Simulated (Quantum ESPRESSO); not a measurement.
# Angle-resolved view of monolayer ScCl, part 4 of 12

Aim: the bands that angle-resolved photoemission would see on monolayer ScCl, and the vacuum level.

Quantum ESPRESSO 7.5; DFT, PBEsol, plane waves, ultrasoft GBRV pseudopotentials, scalar-relativistic.

So far, work function, upper face (eV): step 5 (planar potential and vacuum level) 4.49.

## 6. Projected DOS and spectra

projwfc.x splits the states by atom and shell, which the spectra need, since each shell has its own cross section.

Input file projwfc.in:

```
&projwfc
  prefix = 'pes'
  outdir = './tmp'
  filpdos = 'pes'
  ngauss = 0
  degauss = 0.00882
  DeltaE = 0.05
  Emin = -29.22
  Emax = 12.78
/
```

Started as:

```sh
$ OMP_NUM_THREADS=1 mpirun -n 4 projwfc.x -in projwfc.in > projwfc.out
```

Output:

```text
[banner, memory and clock lines left out]
Program PROJWFC v.7.5 starts

          URL

     ./tmp/pes.save/

     IMPORTANT: XC functional enforced from input :
     Exchange-correlation= PBESOL
                           (   1   4  10   8   0   0   0)
     Any further DFT definition will be discarded
     Please, verify this is what you really want

     Check: negative core charge=   -0.000002

     negative rho (up, down):  2.920E-02 0.000E+00

     Gaussian broadening (read from input): ngauss,degauss=   0    0.008820

     Calling projwave ....
     one sub-group per band group will be used

     linear algebra parallelized on   4 procs

  Problem Sizes
  natomwfc =           34
  nx       =           17
  nbnd     =           26
  nkstot   =           19
  npwx     =         1555
  nkb      =           72

     Atomic states used for projection
     (read from pseudopotential files):

     state #   1: atom   1 (Cl ), wfc  1 (l=0 m= 1)
     state #   2: atom   1 (Cl ), wfc  2 (l=1 m= 1)
     state #   3: atom   1 (Cl ), wfc  2 (l=1 m= 2)
     state #   4: atom   1 (Cl ), wfc  2 (l=1 m= 3)
     state #   5: atom   2 (Sc ), wfc  1 (l=0 m= 1)
     state #   6: atom   2 (Sc ), wfc  2 (l=1 m= 1)
     state #   7: atom   2 (Sc ), wfc  2 (l=1 m= 2)
     state #   8: atom   2 (Sc ), wfc  2 (l=1 m= 3)
     state #   9: atom   2 (Sc ), wfc  3 (l=0 m= 1)
     state #  10: atom   2 (Sc ), wfc  4 (l=2 m= 1)
     state #  11: atom   2 (Sc ), wfc  4 (l=2 m= 2)
     state #  12: atom   2 (Sc ), wfc  4 (l=2 m= 3)
     state #  13: atom   2 (Sc ), wfc  4 (l=2 m= 4)
     state #  14: atom   2 (Sc ), wfc  4 (l=2 m= 5)
     state #  15: atom   2 (Sc ), wfc  5 (l=1 m= 1)
     state #  16: atom   2 (Sc ), wfc  5 (l=1 m= 2)
     state #  17: atom   2 (Sc ), wfc  5 (l=1 m= 3)
     state #  18: atom   3 (Sc ), wfc  1 (l=0 m= 1)
     state #  19: atom   3 (Sc ), wfc  2 (l=1 m= 1)
     state #  20: atom   3 (Sc ), wfc  2 (l=1 m= 2)
     state #  21: atom   3 (Sc ), wfc  2 (l=1 m= 3)
     state #  22: atom   3 (Sc ), wfc  3 (l=0 m= 1)
     state #  23: atom   3 (Sc ), wfc  4 (l=2 m= 1)
     state #  24: atom   3 (Sc ), wfc  4 (l=2 m= 2)
     state #  25: atom   3 (Sc ), wfc  4 (l=2 m= 3)
     state #  26: atom   3 (Sc ), wfc  4 (l=2 m= 4)
     state #  27: atom   3 (Sc ), wfc  4 (l=2 m= 5)
     state #  28: atom   3 (Sc ), wfc  5 (l=1 m= 1)
     state #  29: atom   3 (Sc ), wfc  5 (l=1 m= 2)
     state #  30: atom   3 (Sc ), wfc  5 (l=1 m= 3)
     state #  31: atom   4 (Cl ), wfc  1 (l=0 m= 1)
     state #  32: atom   4 (Cl ), wfc  2 (l=1 m= 1)
     state #  33: atom   4 (Cl ), wfc  2 (l=1 m= 2)
     state #  34: atom   4 (Cl ), wfc  2 (l=1 m= 3)

 k =   0.0000000000  0.0000000000  0.0000000000
==== e(   1) =   -48.55766 eV ====
     psi = 0.471*[#   5]+0.471*[#  18]+0.015*[#   9]+0.015*[#  22]+0.013*[#  15]
          +0.013*[#  28]+0.001*[#   2]+0.001*[#  32]
    |psi|^2 = 1.000
==== e(   2) =   -48.51908 eV ====
     psi = 0.465*[#   5]+0.465*[#  18]+0.027*[#  15]+0.027*[#  28]+0.004*[#  10]
          +0.004*[#  23]+0.003*[#   2]+0.003*[#  32]+0.002*[#   9]+0.002*[#  22]

    |psi|^2 = 1.000
==== e(   3) =   -27.41129 eV ====
     psi = 0.488*[#   6]+0.488*[#  19]+0.008*[#  15]+0.008*[#  28]+0.002*[#   1]
          +0.002*[#  31]+0.001*[#   2]+0.001*[#  32]
    |psi|^2 = 1.000
==== e(   4) =   -27.19436 eV ====
     psi = 0.492*[#   6]+0.492*[#  19]+0.005*[#   9]+0.005*[#  22]+0.002*[#   1]
          +0.002*[#  31]
    |psi|^2 = 1.000
==== e(   5) =   -27.18997 eV ====
     psi = 0.247*[#   7]+0.247*[#   8]+0.247*[#  20]+0.247*[#  21]+0.003*[#  16]
          +0.003*[#  17]+0.003*[#  29]+0.003*[#  30]
    |psi|^2 = 1.000
==== e(   6) =   -27.18997 eV ====
     psi = 0.247*[#   7]+0.247*[#   8]+0.247*[#  20]+0.247*[#  21]+0.003*[#  16]
          +0.003*[#  17]+0.003*[#  29]+0.003*[#  30]
    |psi|^2 = 1.000
==== e(   7) =   -27.14993 eV ====
     psi = 0.246*[#   7]+0.246*[#   8]+0.246*[#  20]+0.246*[#  21]+0.003*[#  16]
          +0.003*[#  17]+0.003*[#  29]+0.003*[#  30]
    |psi|^2 = 1.000
==== e(   8) =   -27.14993 eV ====
     psi = 0.246*[#   7]+0.246*[#   8]+0.246*[#  20]+0.246*[#  21]+0.003*[#  16]
          +0.003*[#  17]+0.003*[#  29]+0.003*[#  30]
    |psi|^2 = 1.000
==== e(   9) =   -16.20749 eV ====
     psi = 0.359*[#   1]+0.359*[#  31]+0.092*[#   9]+0.092*[#  22]+0.042*[#  15]
          +0.042*[#  28]+0.004*[#   6]+0.004*[#  19]+0.002*[#   5]+0.002*[#  18]
          +0.001*[#   2]+0.001*[#  32]
    |psi|^2 = 1.000
==== e(  10) =   -16.18973 eV ====
     psi = 0.340*[#   1]+0.340*[#  31]+0.112*[#  15]+0.112*[#  28]+0.039*[#   9]
          +0.039*[#  22]+0.005*[#   6]+0.005*[#  19]+0.004*[#   5]+0.004*[#  18]

    |psi|^2 = 1.000
==== e(  11) =    -5.25781 eV ====
     psi = 0.324*[#   2]+0.324*[#  32]+0.075*[#   9]+0.075*[#  22]+0.055*[#  15]
          +0.055*[#  28]+0.022*[#  10]+0.022*[#  23]+0.013*[#   5]+0.013*[#  18]
          +0.008*[#   1]+0.008*[#  31]
    |psi|^2 = 0.996
==== e(  12) =    -4.94611 eV ====
     psi = 0.401*[#   2]+0.401*[#  32]+0.055*[#  10]+0.055*[#  23]+0.031*[#   9]
          +0.031*[#  22]+0.007*[#   1]+0.007*[#  31]+0.003*[#   5]+0.003*[#  18]
          +0.001*[#   6]+0.001*[#  19]
    |psi|^2 = 0.997
==== e(  13) =    -3.06050 eV ====
     psi = 0.218*[#   3]+0.218*[#   4]+0.218*[#  33]+0.218*[#  34]+0.019*[#  13]
          +0.019*[#  14]+0.019*[#  26]+0.019*[#  27]+0.011*[#  11]+0.011*[#  12]
          +0.011*[#  24]+0.011*[#  25]
    |psi|^2 = 0.996
==== e(  14) =    -3.06050 eV ====
     psi = 0.218*[#   3]+0.218*[#   4]+0.218*[#  33]+0.218*[#  34]+0.019*[#  13]
          +0.019*[#  14]+0.019*[#  26]+0.019*[#  27]+0.011*[#  11]+0.011*[#  12]
          +0.011*[#  24]+0.011*[#  25]
    |psi|^2 = 0.996
==== e(  15) =    -3.02973 eV ====
     psi = 0.222*[#   3]+0.222*[#   4]+0.222*[#  33]+0.222*[#  34]+0.019*[#  13]
          +0.019*[#  14]+0.019*[#  26]+0.019*[#  27]+0.008*[#  11]+0.008*[#  12]
          +0.008*[#  24]+0.008*[#  25]+0.001*[#  16]+0.001*[#  17]+0.001*[#  29]
          +0.001*[#  30]
    |psi|^2 = 0.996
==== e(  16) =    -3.02973 eV ====
     psi = 0.222*[#   3]+0.222*[#   4]+0.222*[#  33]+0.222*[#  34]+0.019*[#  13]
          +0.019*[#  14]+0.019*[#  26]+0.019*[#  27]+0.008*[#  11]+0.008*[#  12]
          +0.008*[#  24]+0.008*[#  25]+0.001*[#  16]+0.001*[#  17]+0.001*[#  29]
          +0.001*[#  30]
    |psi|^2 = 0.996
[...]
+0.103*[#  28]+0.013*[#   5]+0.013*[#  18]+0.010*[#   1]+0.010*[#  31]
          +0.006*[#   6]+0.006*[#  19]+0.001*[#  10]+0.001*[#  23]
[...]
+0.024*[#  22]+0.011*[#  15]+0.011*[#  28]+0.008*[#   1]+0.008*[#  31]
          +0.003*[#   5]+0.003*[#  18]
[...]
+0.005*[#  33]+0.005*[#  34]
[...]
+0.004*[#  30]
[...]
k =   0.0000000000  0.0962250450  0.0000000000
[...]
+0.001*[#  16]+0.001*[#  17]+0.001*[#  29]+0.001*[#  30]
[...]
+0.002*[#  31]+0.001*[#   2]+0.001*[#  32]
[...]
+0.003*[#  17]+0.003*[#  29]+0.003*[#  30]
[...]
+0.002*[#  29]+0.002*[#  30]
[...]
+0.002*[#   9]+0.002*[#  22]
[...]
+0.003*[#  17]+0.003*[#  29]+0.003*[#  30]
[...]
+0.004*[#   6]+0.004*[#  19]+0.002*[#   5]+0.002*[#  18]
[...]
+0.003*[#  16]+0.003*[#  17]+0.003*[#  29]+0.003*[#  30]
[...]
+0.004*[#  30]
[...]
+0.001*[#  19]
[...]
+0.005*[#  28]+0.004*[#   1]+0.004*[#  31]
[...]
+0.002*[#  30]
[...]
+0.002*[#  30]
[...]
+0.004*[#  11]+0.004*[#  12]+0.004*[#  24]+0.004*[#  25]
[...]
+0.002*[#   4]+0.002*[#  33]+0.002*[#  34]
[...]
+0.006*[#  33]+0.006*[#  34]+0.005*[#  10]+0.005*[#  23]
[...]
+0.005*[#  33]+0.005*[#  34]
[...]
+0.002*[#  30]
[...]
+0.001*[#   9]+0.001*[#  22]
[...]
+0.008*[#  33]+0.008*[#  34]
[...]
+0.002*[#  32]
[...]
k =   0.0000000000  0.1924500899  0.0000000000
[...]
+0.019*[#  30]+0.009*[#  15]+0.009*[#  28]
[...]
+0.002*[#  10]+0.002*[#  23]+0.002*[#   2]+0.002*[#  32]
[...]
+0.001*[#  15]+0.001*[#  28]+0.001*[#   2]+0.001*[#  32]
[...]
+0.021*[#  19]+0.004*[#   9]+0.004*[#  22]
[...]
+0.003*[#  17]+0.003*[#  29]+0.003*[#  30]
[...]
+0.001*[#   9]+0.001*[#  22]
[...]
+0.003*[#  17]+0.003*[#  29]+0.003*[#  30]
[...]
+0.002*[#  18]+0.002*[#  24]+0.002*[#  25]
[...]
+0.002*[#  34]
[...]
+0.001*[#  16]+0.001*[#  17]+0.001*[#  29]+0.001*[#  30]
[...]
+0.003*[#  30]
[...]
+0.003*[#  30]
[...]
+0.006*[#   6]+0.006*[#  19]+0.004*[#   1]+0.004*[#  31]
[...]
+0.002*[#  34]
[...]
k =   0.0000000000  0.2886751349  0.0000000000
[...]
+0.001*[#  15]+0.001*[#  28]+0.001*[#  31]+0.001*[#  32]
[...]
+0.010*[#   2]+0.010*[#  32]+0.002*[#   9]+0.002*[#  22]
[...]
k =   0.0000000000  0.3849001799  0.0000000000
[...]
+0.001*[#  16]+0.001*[#  17]+0.001*[#  29]+0.001*[#  30]
[...]
+0.002*[#  29]+0.002*[#  30]+0.001*[#  15]+0.001*[#  28]
[...]
+0.006*[#   3]+0.006*[#   4]+0.006*[#  33]+0.006*[#  34]
[...]
+0.003*[#   1]+0.003*[#  31]+0.001*[#  15]+0.001*[#  28]
[...]
k =   0.0000000000  0.4811252249  0.0000000000
[...]
k =   0.0000000000 -0.5773502698  0.0000000000
[...]
k =   0.0833333333  0.1443375673  0.0000000000
[...]
k =   0.0833333333  0.2405626123  0.0000000000
[...]
k =   0.0833333333  0.3367876573  0.0000000000
[...]
k =   0.0833333333  0.4330127022  0.0000000000
[...]
+0.114*[#  21]+0.001*[#   1]+0.001*[#  31]
[...]
+0.046*[#  21]+0.003*[#  15]+0.003*[#  28]
[...]
+0.002*[#   8]+0.002*[#  20]+0.002*[#  21]
[...]
+0.002*[#   9]+0.002*[#  22]+0.001*[#   1]+0.001*[#  31]
[...]
+0.001*[#  17]+0.001*[#  28]+0.001*[#  29]+0.001*[#  30]
[...]
+0.001*[#  22]
[...]
k =   0.0833333333  0.5292377472  0.0000000000
[...]
+0.002*[#   2]+0.002*[#  32]+0.002*[#   1]+0.002*[#  31]
[...]
+0.052*[#  21]+0.003*[#  15]+0.003*[#  28]
[...]
+0.002*[#  20]+0.002*[#  21]
[...]
+0.002*[#  20]+0.002*[#  21]
[...]
+0.001*[#  19]
[...]
+0.005*[#  29]+0.005*[#  30]+0.001*[#   6]+0.001*[#  19]
[...]
+0.002*[#   7]+0.002*[#   8]+0.002*[#  20]+0.002*[#  21]
[...]
+0.002*[#  23]
[...]
+0.002*[#  18]
[...]
+0.001*[#   8]+0.001*[#  20]+0.001*[#  21]
[...]
+0.001*[#  23]+0.001*[#  28]+0.001*[#   2]+0.001*[#  32]
[...]
+0.002*[#   1]+0.002*[#  31]
[...]
+0.001*[#  28]
[...]
+0.001*[#  16]+0.001*[#  17]+0.001*[#  29]+0.001*[#  30]
[...]
k =   0.1666666667  0.2886751346  0.0000000000
[...]
+0.001*[#  31]+0.001*[#  32]+0.001*[#  15]+0.001*[#  28]
[...]
+0.001*[#   2]+0.001*[#  32]
[...]
+0.001*[#  29]+0.001*[#  30]
[...]
+0.001*[#  21]
[...]
+0.001*[#  21]
[...]
+0.007*[#  28]+0.002*[#   5]+0.002*[#  18]
[...]
==== e(  12) =    -4.71571 eV ====
     psi = 0.174*[#   3]+0.174*[#   4]+0.174*[#  33]+0.174*[#  34]+0.062*[#   2]
[...]
+0.004*[#  31]
    |psi|^2 = 0.996
==== e(  13) =    -4.58337 eV ====
     psi = 0.382*[#   2]+0.382*[#  32]+0.023*[#   9]+0.023*[#  22]+0.017*[#  16]
[...]
+0.001*[#   8]+0.001*[#  20]+0.001*[#  21]
    |psi|^2 = 0.997
==== e(  14) =    -4.42749 eV ====
     psi = 0.362*[#   2]+0.362*[#  32]+0.028*[#   3]+0.028*[#   4]+0.028*[#  33]
[...]
+0.002*[#  27]+0.001*[#   6]+0.001*[#  19]
    |psi|^2 = 0.998
==== e(  15) =    -3.61446 eV ====
     psi = 0.216*[#   3]+0.216*[#   4]+0.216*[#  33]+0.216*[#  34]+0.021*[#  11]
[...]
|psi|^2 = 0.997
==== e(  16) =    -3.57393 eV ====
     psi = 0.219*[#   3]+0.219*[#   4]+0.219*[#  33]+0.219*[#  34]+0.016*[#  11]
[...]
+0.002*[#   2]+0.002*[#  32]
    |psi|^2 = 0.996
==== e(  17) =    -0.52647 eV ====
     psi = 0.097*[#  15]+0.097*[#  28]+0.068*[#   9]+0.068*[#  22]+0.058*[#  16]
[...]
+0.004*[#   6]+0.004*[#  19]+0.003*[#  13]+0.003*[#  14]+0.003*[#  26]
          +0.003*[#  27]+0.002*[#   1]+0.002*[#  31]+0.001*[#   7]+0.001*[#   8]
          +0.001*[#  20]+0.001*[#  21]
    |psi|^2 = 0.993
==== e(  18) =     0.75989 eV ====
     psi = 0.257*[#  10]+0.257*[#  23]+0.071*[#  13]+0.071*[#  14]+0.071*[#  26]
          +0.071*[#  27]+0.021*[#  16]+0.021*[#  17]+0.021*[#  29]+0.021*[#  30]
          +0.015*[#  11]+0.015*[#  12]+0.015*[#  24]+0.015*[#  25]+0.008*[#   2]
          +0.008*[#  32]+0.004*[#   9]+0.004*[#  22]+0.004*[#   3]+0.004*[#   4]
          +0.004*[#  33]+0.004*[#  34]
    |psi|^2 = 0.990
==== e(  19) =     1.21492 eV ====
     psi = 0.160*[#  13]+0.160*[#  14]+0.160*[#  26]+0.160*[#  27]+0.067*[#  11]
          +0.067*[#  12]+0.067*[#  24]+0.067*[#  25]+0.007*[#  16]+0.007*[#  17]
          +0.007*[#  29]+0.007*[#  30]+0.006*[#   3]+0.006*[#   4]+0.006*[#  33]
          +0.006*[#  34]+0.004*[#  15]+0.004*[#  28]+0.004*[#   9]+0.004*[#  22]

    |psi|^2 = 0.980
```

Run time: 1.6 s. Hardware: 4 MPI ranks of Intel Xeon 6975P-C (Granite Rapids), shared host.

This step gave:

```
zero of energy                                 : Fermi level
share of occupied states in no projected shell : 0.0026 of the occupied states in the window
DOS at the Fermi level                         : 9.147 states/eV/cell
```

The DOS has structure finer than the step of the table below, so its rows give means over 1 eV, whole bins alone (the curve runs from -30.0 to 2.83 eV). Peaks (eV: height): total -28.1: 34.3, -16.5: 8.95, -5.1: 10.3, -0.1: 9.51; Cl 3p -6.1: 3.96, -5.1: 8.66, -4.4: 4.53; Sc 3d -0.1: 7.49, 1.6: 4.11, 2.1: 6.4, 2.7: 4.5; Sc 4p -16.5: 0.938, -1.0: 0.620, -0.7: 0.627, -0.1: 1.37; Sc 4s -16.9: 0.245, -6.0: 0.220, -5.2: 0.197, -1.6: 0.269.

Table of DOS by E, zero at the Fermi level; means over each step; values in states/eV/cell:

```tsv
E (eV)	total	Cl 3p	Sc 3d	Sc 4p	Sc 4s	Cl 3s	Sc 3p
-29	0.00219	8.7e-6	0	2.6e-5	3.1e-6	0	0.00215
-28	12.0	0.0397	0.0206	0.0893	0.0197	0.0165	11.8
-27	0	0	0	0	0	0	0
-26	0	0	0	0	0	0	0
-25	0	0	0	0	0	0	0
-24	0	0	0	0	0	0	0
-23	0	0	0	0	0	0	0
-22	0	0	0	0	0	0	0
-21	0	0	0	0	0	0	0
-20	0	0	0	0	0	0	0
-19	0	0	0	0	0	0	0
-18	0	0	0	0	0	0	0
-17	2.17	0.00316	0.0617	0.326	0.108	1.67	0
-16	1.83	0.00190	0.0910	0.174	0.0200	1.54	0
-15	0	0	0	0	0	0	0
-14	0	0	0	0	0	0	0
-13	0	0	0	0	0	0	0
-12	0	0	0	0	0	0	0
-11	0	0	0	0	0	0	0
-10	0	0	0	0	0	0	0
-9	0	0	0	0	0	0	0
-8	0	0	0	0	0	0	0
-7	0.0858	0.0688	0.00619	0.00593	0.00440	1.0e-4	0
-6	3.56	2.82	0.272	0.247	0.177	0.0292	0
-5	5.70	4.79	0.450	0.223	0.126	0.0859	0
-4	2.66	2.33	0.263	0.0419	0.0154	0.00369	0
-3	1.5e-4	1.3e-4	1.6e-5	0	0	0	0
-2	0.375	0.102	0.0277	0.133	0.105	0.00370	0
-1	1.39	0.154	0.547	0.526	0.155	0.00355	0
0	3.69	0.155	2.90	0.505	0.0748	0.00333	0
1	1.46	0.0322	1.36	0.0128	0.00895	0.00346	0
2	4.98	0.278	4.48	0.0731	0.0249	0.0149	0
```

Sums over each group's atoms; a table of it gives point samples, which can step over narrow peaks. DOS of the group against E, zero at the Fermi level; 7 of 12 lines; values in states/eV:

```tsv
E (eV)	layer 1: Cl 3p	other layers: Cl 3p	layer 2: Sc 3d	layer 3: Sc 3d	layer 2: Sc 4p	layer 3: Sc 4p	layer 2: Sc 4s
-29	0	0	0	0	0	0	0
-28	0.0425	0.0425	0.0221	0.0221	0.0970	0.0970	0.0208
-27	0	0	0	0	0	0	0
-26	0	0	0	0	0	0	0
-25	0	0	0	0	0	0	0
-24	0	0	0	0	0	0	0
-23	0	0	0	0	0	0	0
-22	0	0	0	0	0	0	0
-21	0	0	0	0	0	0	0
-20	0	0	0	0	0	0	0
-19	0	0	0	0	0	0	0
-18	0	0	0	0	0	0	0
-17	0.00118	0.00118	0.00703	0.00703	0.127	0.127	0.0675
-16	4.1e-5	4.1e-5	0.00234	0.00234	0.00332	0.00332	1.9e-4
-15	0	0	0	0	0	0	0
-14	0	0	0	0	0	0	0
-13	0	0	0	0	0	0	0
-12	0	0	0	0	0	0	0
-11	0	0	0	0	0	0	0
-10	0	0	0	0	0	0	0
-9	0	0	0	0	0	0	0
-8	0	0	0	0	0	0	0
-7	0	0	0	0	0	0	0
-6	1.67	1.67	0.163	0.163	0.156	0.156	0.102
-5	3.48	3.48	0.327	0.327	0.153	0.153	0.0689
-4	1.31	1.31	0.154	0.154	0.0175	0.0175	0.00590
-3	0	0	0	0	0	0	0
-2	0.0277	0.0277	0.00165	0.00165	0.0252	0.0252	0.0341
-1	0.0682	0.0682	0.218	0.218	0.259	0.259	0.0745
0	0.152	0.152	2.73	2.73	0.463	0.463	0.0694
1	0.0108	0.0108	0.618	0.618	0.00439	0.00439	0.00556
2	0.182	0.182	2.62	2.62	0.0513	0.0513	0.0160
```

Simulated valence spectra by photon energy, shown to 13 eV, since a deeper line would dwarf them at some energies; the 100 % can be that line's tail at the edge; this run's widths, added to any smearing of the DOS itself: Gaussian 0.2 eV, Lorentzian 0.05 eV. Table of intensity by binding energy, zero at the Fermi level; values in % of the maximum within 13 eV:

```tsv
binding energy (eV)	21.2 eV	60 eV	1486.7 eV	5950 eV	9251.7 eV
-1.0	0.204	0.305	0.0823	0.0825	0.0891
-0.5	0.634	1.02	0.182	0.158	0.169
0.0	42.6	72.1	8.86	5.91	6.03
0.5	15.6	25.9	4.05	3.56	3.90
1.0	8.29	12.1	4.57	6.39	7.71
1.5	5.76	5.77	6.11	9.81	12.0
2.0	1.04	0.749	1.49	2.63	3.31
2.5	0.297	0.231	0.272	0.301	0.320
3.0	0.428	0.275	0.399	0.390	0.387
3.5	1.58	0.887	1.45	1.29	1.20
4.0	36.6	20.0	33.3	28.4	25.8
4.5	51.4	27.5	47.9	42.5	39.5
5.0	95.1	50.2	94.8	94.2	93.8
5.5	44.7	23.7	44.7	45.0	45.3
6.0	45.5	24.1	44.7	43.7	43.2
6.5	15.1	7.88	14.6	13.7	13.3
7.0	0.611	0.330	0.615	0.615	0.616
7.5	0.275	0.153	0.289	0.306	0.314
8.0	0.167	0.0962	0.186	0.210	0.222
8.5	0.115	0.0684	0.138	0.166	0.181
9.0	0.0844	0.0524	0.111	0.145	0.163
9.5	0.0652	0.0423	0.0962	0.136	0.156
10.0	0.0520	0.0356	0.0877	0.134	0.158
10.5	0.0425	0.0311	0.0837	0.139	0.167
11.0	0.0355	0.0281	0.0833	0.149	0.183
11.5	-	0.0263	0.0864	0.166	0.207
12.0	-	0.0256	0.0932	0.192	0.243
12.5	-	0.0259	0.105	0.229	0.294
```

Maxima picked by a test of local sharpness, so broad peaks and shoulders can be missing; peaks within 0.45 eV of a curve's cut are left out. Valence peaks, by row:

```tsv
photon energy (eV)	binding energy (eV)	height (% of the maximum within 13 eV)	main shell	its share (%)
21.2	6.096	47.73	Cl 3p	90.14
21.2	5.046	100	Cl 3p	90.61
21.2	4.396	56.03	Cl 3p	89.39
21.2	0.09607	59.13	Sc 3d	95.22
60	28.05	97.03	Sc 3p	98.03
60	16.45	40.76	Cl 3s	79.69
60	6.046	25.25	Cl 3p	66.38
60	5.046	52.73	Cl 3p	67.04
60	4.396	30.03	Cl 3p	65.06
60	0.09607	100	Sc 3d	98.6
1487	28.05	1307	Sc 3p	99.75
1487	16.45	242.7	Cl 3s	98.95
1487	6.046	46.6	Cl 3p	92.29
1487	5.046	100	Cl 3p	90.67
1487	4.396	51.85	Cl 3p	96.67
1487	1.546	6.187	Cl 3p	54.15
1487	0.6461	4.655	Sc 3d	39.36
1487	0.09607	12.34	Sc 3d	62.09
5950	28.05	1437	Sc 3p	99.53
5950	16.45	699.8	Cl 3s	99.45
5950	6.046	44.98	Cl 3p	80.82
5950	5.046	100	Cl 3p	76.65
5950	4.396	45.13	Cl 3p	93.89
5950	1.546	10.05	Sc 4s	55.03
5950	0.09607	8.324	Sc 4s	29.83
9252	28.05	1387	Sc 3p	99.38
9252	16.45	944.2	Cl 3s	99.49
9252	6.046	44.24	Cl 3p	73.61
9252	5.046	100	Cl 3p	68.66
9252	4.396	41.54	Cl 3p	91.37
9252	1.596	12.41	Sc 4s	63.95
9252	0.09607	8.52	Sc 4s	41.57
```

(Continued in part 5 of 12.)

[Logs are printed without paths, hosts, clocks, repeated set-up lines and the standing remarks that a program may print on its own settings, such as how far it seeks lower states.]

[Hosts, paths, dates, database ids (printed as entryN), source tags and the programs' standing remarks are cut or masked in the printed files.]

[Maps of the electrostatic potential energy from the unnamed code leave out the sawtooth potential of an applied field or a dipole correction, so their vacuum need not be flat; work functions include it.]
